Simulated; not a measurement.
# From LDA to G0W0: Ga2Se3 (Imm2), part 3 of 3

Wanted: the gap of Ga2Se3 (Imm2) with a many-body correction, and the time that it takes.

LDA, then G0W0 on it, plane waves, PAW. Known limits of the many-body steps: finite bands, screening cutoff and k mesh; no spin-orbit coupling in G0W0; d shells not analysed.

So far. Step 2 (The LDA band structure): Over mesh and path the gap is 0.412 eV, from k = (0.500, -0.500, 0.500) to k = Γ. The least direct gap found is 0.539 eV, at k = Γ. Step 3 (G0W0 on the 6×6×6 mesh): Over 19 of 46 irreducible mesh points the G0W0 gap is 1.543 eV, from k = (-0.500, -0.500, -0.500) to k = Γ. The LDA gap of this run on the mesh is 0.410 eV. The two states that bound the G0W0 gap lie that far apart at the start, so the correction of the gap is 1.543 − 0.410 = +1.133 eV.

In doubt: masses and optical values from hybrid runs of this build are listed as unsure (in some of the runs), which bears on the screening that GW takes from such a start.

### 4. Spin-orbit coupling

This run has two-component orbitals with spin-orbit coupling.

This step: DFT, LDA with spin-orbit coupling, plane waves, PAW; PAW set soft_1.

Input file input.yaml:

```yaml
crystal:
  lattice:
    - [-1.92872822, 5.83371546, 2.81172783]
    - [1.92872822, -5.83371546, 2.81172783]
    - [1.92872822, 5.83371546, -2.81172783]
  atoms:
    - { symbol: Ga, position: [0.66911762, 0.00901808, 0.66009953] }
    - { symbol: Ga, position: [0.34891855, 0.00901808, 0.33990047] }
    - { symbol: Se, position: [0.3976343, 0.23642511, 0.16120919] }
    - { symbol: Se, position: [0.07521592, 0.23642511, 0.83879081] }
    - { symbol: Se, position: [0.7591136, 0.25911361, 0.5] }
kpoints:
  mp_grid: { grid: [8, 8, 8] }
  band_path:
    path:
      - [0.0, 0.0, 0.0]
      - [0.5, -0.5, 0.5]
      - [0.27732698, -0.27732698, 0.72267302]
      - [-0.27732698, 0.27732698, 0.27732698]
      - [0.30807592, 0.30807592, -0.30807592]
      - [0.69192408, -0.30807592, 0.30807592]
      - [0.0, 0.5, 0.0]
      - [0.25, 0.25, 0.25]
    npoints: 1
hamiltonian:
  xc: lda
  pseudopotentials: { kind: paw_fr, paw: { folder: soft_1 }, xc_functional: pbe }
scf:
  occupations: { method: fermi_dirac, width: 0.02 }
  n_extra_bands: 10
magnetization:
  noncollinear: true
  spin_orbit: true
output:
  eigenvalues: true
```

Launch:

```console
$ dft run input.yaml --threads 3 --pin off --max-ram 92160MiB --backend cuda --events-out ev --progress --plain --runs-dir out --devices 1 --max-vram 13GiB
```

Numbers of over 12 decimals in the logs are rounded to 6 here.

Log:

```text
[...]
GPUs: using 1 of 1 available (devices: 1).
[...]
non-collinear run that drives no moment, with spin-orbit: no starting moment large enough to seed its density (crystal.atoms[].spin), no starting occupations that ask for one, no magnetisation constraint and no magnetic field, so the semilocal B_xc is pinned to zero
[...]
GPU FFT provider: cuFFT
GPU libraries: cuBLAS 13.8.2, cuFFT 12.4.0, cuSOLVER 12.3.4
Crystal: 5 atoms, lattice volume = 126.546 Å³
Basis set: ecut = 420 eV, 2513 PW (Γ), FFT grids on a1+a2, a2+a3, a3
Bands: 84, of which v1, the nominal top of the filled ones, is band 74 counted from 1 (73 counted from 0)
Symmetry: 4 space group operations + 4 with time reversal
[...]
k-points: 95 of 512 (time reversal used)
Projection manifold: j_resolved (fully-relativistic pseudo-atomic orbitals)
[...]
GPU buffer pool allocated for 51840 grid points (all kernels)
[...]
SCF iter   1: F=—  HF=-23568.157303 eV  |F-HF|=—  |Δ(HF+E_count)|=         —  Δρ=5.26e-2  dr2=3.04e0  dr2_m=0.00e0 (ungated)  ethr=3.10e-3  |M|=0.00e0 ∫|m|=0.00e0 μB  |m|>n=0.0e0 m-floor=0.0e0 τ_xc=0.0e0  β_m=0.30  ⟨swp⟩=6.9  Hψ=37484  notcnv=0
[...]
spin=Noncollinear: Resta preconditioning applied to the charge; magnetization (m_x, m_y, m_z) channels mix plain (no charge-response kernel on spin).
SCF iter   2: F=—  HF=-23567.512097 eV  |F-HF|=—  |Δ(HF+E_count)|=   6.45e-1  Δρ=3.40e-2  dr2=1.20e0  dr2_m=0.00e0 (ungated)  ethr=3.10e-3  |M|=0.00e0 ∫|m|=0.00e0 μB  |m|>n=0.0e0 m-floor=0.0e0 τ_xc=0.0e0  β_m=0.55  ⟨swp⟩=2.0  Hψ=9921  notcnv=0  defer=436
[...]
SCF iter  10: F=-23567.000610 eV  HF=-23567.000610 eV  |F-HF|=4.35e-9  |Δ(HF+E_count)|=   6.26e-8  Δρ=2.58e-6  dr2=9.62e-9  dr2_m=0.00e0 (ungated)  ethr=1.23e-10  |M|=0.00e0 ∫|m|=0.00e0 μB  |m|>n=0.0e0 m-floor=0.0e0 τ_xc=0.0e0  ⟨swp⟩=3.7  Hψ=22740  notcnv=0
SCF 1 converged in 10 iterations: F = -23567.000610 eV  dr2 = 9.62e-9
[...]
SCF converged after 10 iterations
Magnetization: |M| = 0.0000 μB,  M = (+0.0000, +0.0000, +0.0000) μB
Absolute magnetization: 0.0000 μB (∫|m|)
  site 0: m = (+0.0000, +0.0000, +0.0000) μB, |m| = 0.0000 μB  (R = 0.96 Å)
  site 1: m = (+0.0000, +0.0000, +0.0000) μB, |m| = 0.0000 μB  (R = 0.96 Å)
  site 2: m = (+0.0000, +0.0000, +0.0000) μB, |m| = 0.0000 μB  (R = 1.01 Å)
  site 3: m = (+0.0000, +0.0000, +0.0000) μB, |m| = 0.0000 μB  (R = 1.01 Å)
  site 4: m = (+0.0000, +0.0000, +0.0000) μB, |m| = 0.0000 μB  (R = 0.96 Å)
Free energy (F): -23567.000610 eV
[...]
Internal energy: -23567.000610 eV  (E = F + TS)
E sigma→0 (E₀):  -23567.000610 eV
Entropy (-TS):   -0.000000 eV (-0.000 meV/atom)
Fermi energy:    6.772354 eV
[...]
--- Band table (eV; the first three rows and the last of 95) ---
  k-point 0: bands = [... 70 lower, 5.6832, 5.6832, 6.4489, 6.4489, 6.9706, 6.9706, 8.5386, 8.5386, ... 6 higher]
  k-point 1: bands = [... 70 lower, 5.4370, 5.4871, 5.8601, 5.9083, 7.8245, 7.8326, 9.2732, 9.3740, ... 6 higher]
  k-point 2: bands = [... 70 lower, 4.8105, 4.9456, 5.2952, 5.4019, 8.5356, 8.5993, 9.5301, 9.6739, ... 6 higher]
  k-point 94: bands = [... 70 lower, 4.7596, 4.7596, 6.5544, 6.5544, 8.0470, 8.0470, 8.1571, 8.1571, ... 6 higher]
```

Wall time 23 s (1 × NVIDIA H100 80GB HBM3 (shared by 6 runs) with 3 threads of AMD EPYC 7R13 (Zen 3), shared host); peak memory 1.1 GiB.

Numbers from this step:

```yaml
gap: 0.4162 eV
valence_top_at: X
conduction_bottom_at: Γ
least_direct_gap: 0.5217 eV
```

Over mesh and listed points the gap is 0.416 eV, from k = (0.500, -0.500, 0.500) to k = Γ. The least direct gap found is 0.522 eV, at k = Γ. LDA+SOC against LDA: 0.416 − 0.412 = +0.004 eV, with the same mesh, set of files (read in its fully relativistic form for the spin-orbit run) and cutoff, and both edges at the same k points. The spin-orbit run sees mesh and listed points alone, so its gap is an upper bound: the coupling can move an edge off these points, the more so as this crystal has no centre of inversion, and the change over the zone, its sign included where it is small, is not known.

### 5. Side by side

Each gap is the least one over the points named; times are wall times on shared hosts, not benchmarks. A G0W0 time includes the run's own self-consistent start. Runs with listed points see these and the mesh alone, so an edge that moves elsewhere is missed. Rows marked * are further runs, not shown as steps, whose inputs differ from the G0W0 step on the same start in the columns given; solver thresholds can differ too. Symmetry makes (0.500, -0.500, 0.500) and (-0.500, -0.500, -0.500) one point.

| level | mesh | files, cutoff | bands summed, screening | points | gap (eV) | valence top | conduction bottom | least direct gap (eV) | time |
| --- | --- | --- | --- | --- | --- | --- | --- | --- | --- |
| LDA | 8×8×8 | soft_1 PAW, 420 eV | - | mesh and path | 0.412 | (0.500, -0.500, 0.500) | Γ | 0.539 | 15 s |
| LDA+SOC | 8×8×8 | soft_1 PAW, 420 eV | - | mesh and listed points | 0.416 | (0.500, -0.500, 0.500) | Γ | 0.522 | 23 s |
| G0W0@LDA* | 6×6×6 | soft_1 PAW, 420 eV | 201, 69 eV | 19 of 46 irreducible mesh points | 1.560 | (-0.500, -0.500, -0.500) | Γ | 1.683 | 82 s |
| G0W0@LDA* | 6×6×6 | soft_1 PAW, 420 eV | 502, 138 eV | 19 of 46 irreducible mesh points | 1.642 | (-0.500, -0.500, -0.500) | Γ | 1.760 | 5 min |
| G0W0@LDA | 6×6×6 | soft_1 PAW, 420 eV | 1039, 230 eV | 19 of 46 irreducible mesh points | 1.543 | (-0.500, -0.500, -0.500) | Γ | 1.657 | 16 min |
| G0W0@LDA* | 4×4×4 | soft_1 PAW, 420 eV | 502, 138 eV | 10 of 18 irreducible mesh points | 1.657 | (-0.500, -0.500, -0.500) | Γ | 1.775 | 47 s |

### 6. Summary of results

| Item | Value |
| --- | --- |
| LDA gap over mesh and path | 0.412 eV, from k = (0.500, -0.500, 0.500) to k = Γ |
| G0W0@LDA gap over 19 of 46 irreducible mesh points | 1.543 eV, from k = (-0.500, -0.500, -0.500) to k = Γ |
| LDA+SOC gap over mesh and listed points | 0.416 eV |
| GW settings | 6×6×6 mesh, 1002 empty bands, screening to 230 eV, PAW set soft_1 files |
| known limits | finite bands, screening cutoff and k mesh; no spin-orbit coupling in G0W0; d shells not analysed |

**Reading.** Over 19 of 46 irreducible mesh points the G0W0 gap is 1.543 eV, from k = (-0.500, -0.500, -0.500) to k = Γ. The LDA gap of this run on the mesh is 0.410 eV. The two states that bound the G0W0 gap lie that far apart at the start, so the correction of the gap is 1.543 − 0.410 = +1.133 eV. The valence state moves by 5.819 − 6.558 = −0.739 eV and the conduction state by 7.362 − 6.969 = +0.393 eV, on the run's own scale; with 201 bands the edge states move by −0.254 and +0.895 eV, so the split between the edges depends on the bands and cutoff. Both edges that LDA shows over mesh and path lie at k points where levels were corrected. Levels at other points were not corrected, so a lower G0W0 gap elsewhere in the zone is not ruled out. From 201 bands and 69 eV to 1039 bands and 230 eV the gap moves by 1.543 − 1.560 = −0.017 eV (rung by rung 1.560, 1.642, 1.543 eV); bands and screening cutoff rise together, so their parts are not told apart. The gap turns back along the series (1.560, 1.642, 1.543 eV), so no line is drawn and the limit is not known. With the 4×4×4 mesh in place of the 6×6×6 mesh and all else as in the G0W0@LDA row with 502 bands, the gap differs by 1.657 − 1.642 = +0.015 eV, and that of the start by 0.407 − 0.410 = −0.003 eV. G0W0 on other starts in this series, not shown as steps and not all at these settings: 2.137 eV on HSE06 (6×6×6, soft_1 PAW, 502 bands, 138 eV). LDA+SOC against LDA: 0.416 − 0.412 = +0.004 eV, with the same mesh, set of files (read in its fully relativistic form for the spin-orbit run) and cutoff, and both edges at the same k points. The spin-orbit run sees mesh and listed points alone, so its gap is an upper bound: the coupling can move an edge off these points, the more so as this crystal has no centre of inversion, and the change over the zone, its sign included where it is small, is not known. What spin-orbit coupling does to the G0W0 levels was not computed, so no sum with the G0W0 gap is formed. For the G0W0 step: the program marks 14 of the 76 corrected levels as in doubt (Σc rises), neither edge state among them. The G0W0 runs are scalar-relativistic. One-shot GW is known to converge slowly in bands for compounds with shallow d shells. The cell holds Ga; the filling of the d shell and its place against the gap were not analysed here. G0W0 is shown with one set of atomic data (soft_1 PAW), so the error from the files is not known here.

[Paths, hosts, dates, memory and timing lines, banners, echoed tables and standing remarks are left out of the program output.]

[Logs are printed without paths, hosts, clocks, repeated set-up lines and the standing remarks that a program may print on its own settings, such as how far it seeks lower states.]

[Runs of the session that timed out or met a known fault of the program may be left out.]

[Cells called generated may have been cut or substituted from an entry of the Crystallography Open Database or the Materials Project.]

[Hosts, paths, dates, database ids (printed as entryN), source tags and the programs' standing remarks are cut or masked in the printed files.]

[Where an RPA ε∞ is given, it is that of the G0W0 mesh and is not shown converged in it. Names of k-points follow the symmetry that the program found, which can be lower than the space group named. Band edges on a path are those of the sampled points; other points can move an edge, and change direct to indirect where valleys lie close.]

[Hybrid gaps are those of their k-mesh and are not shown converged in it.]
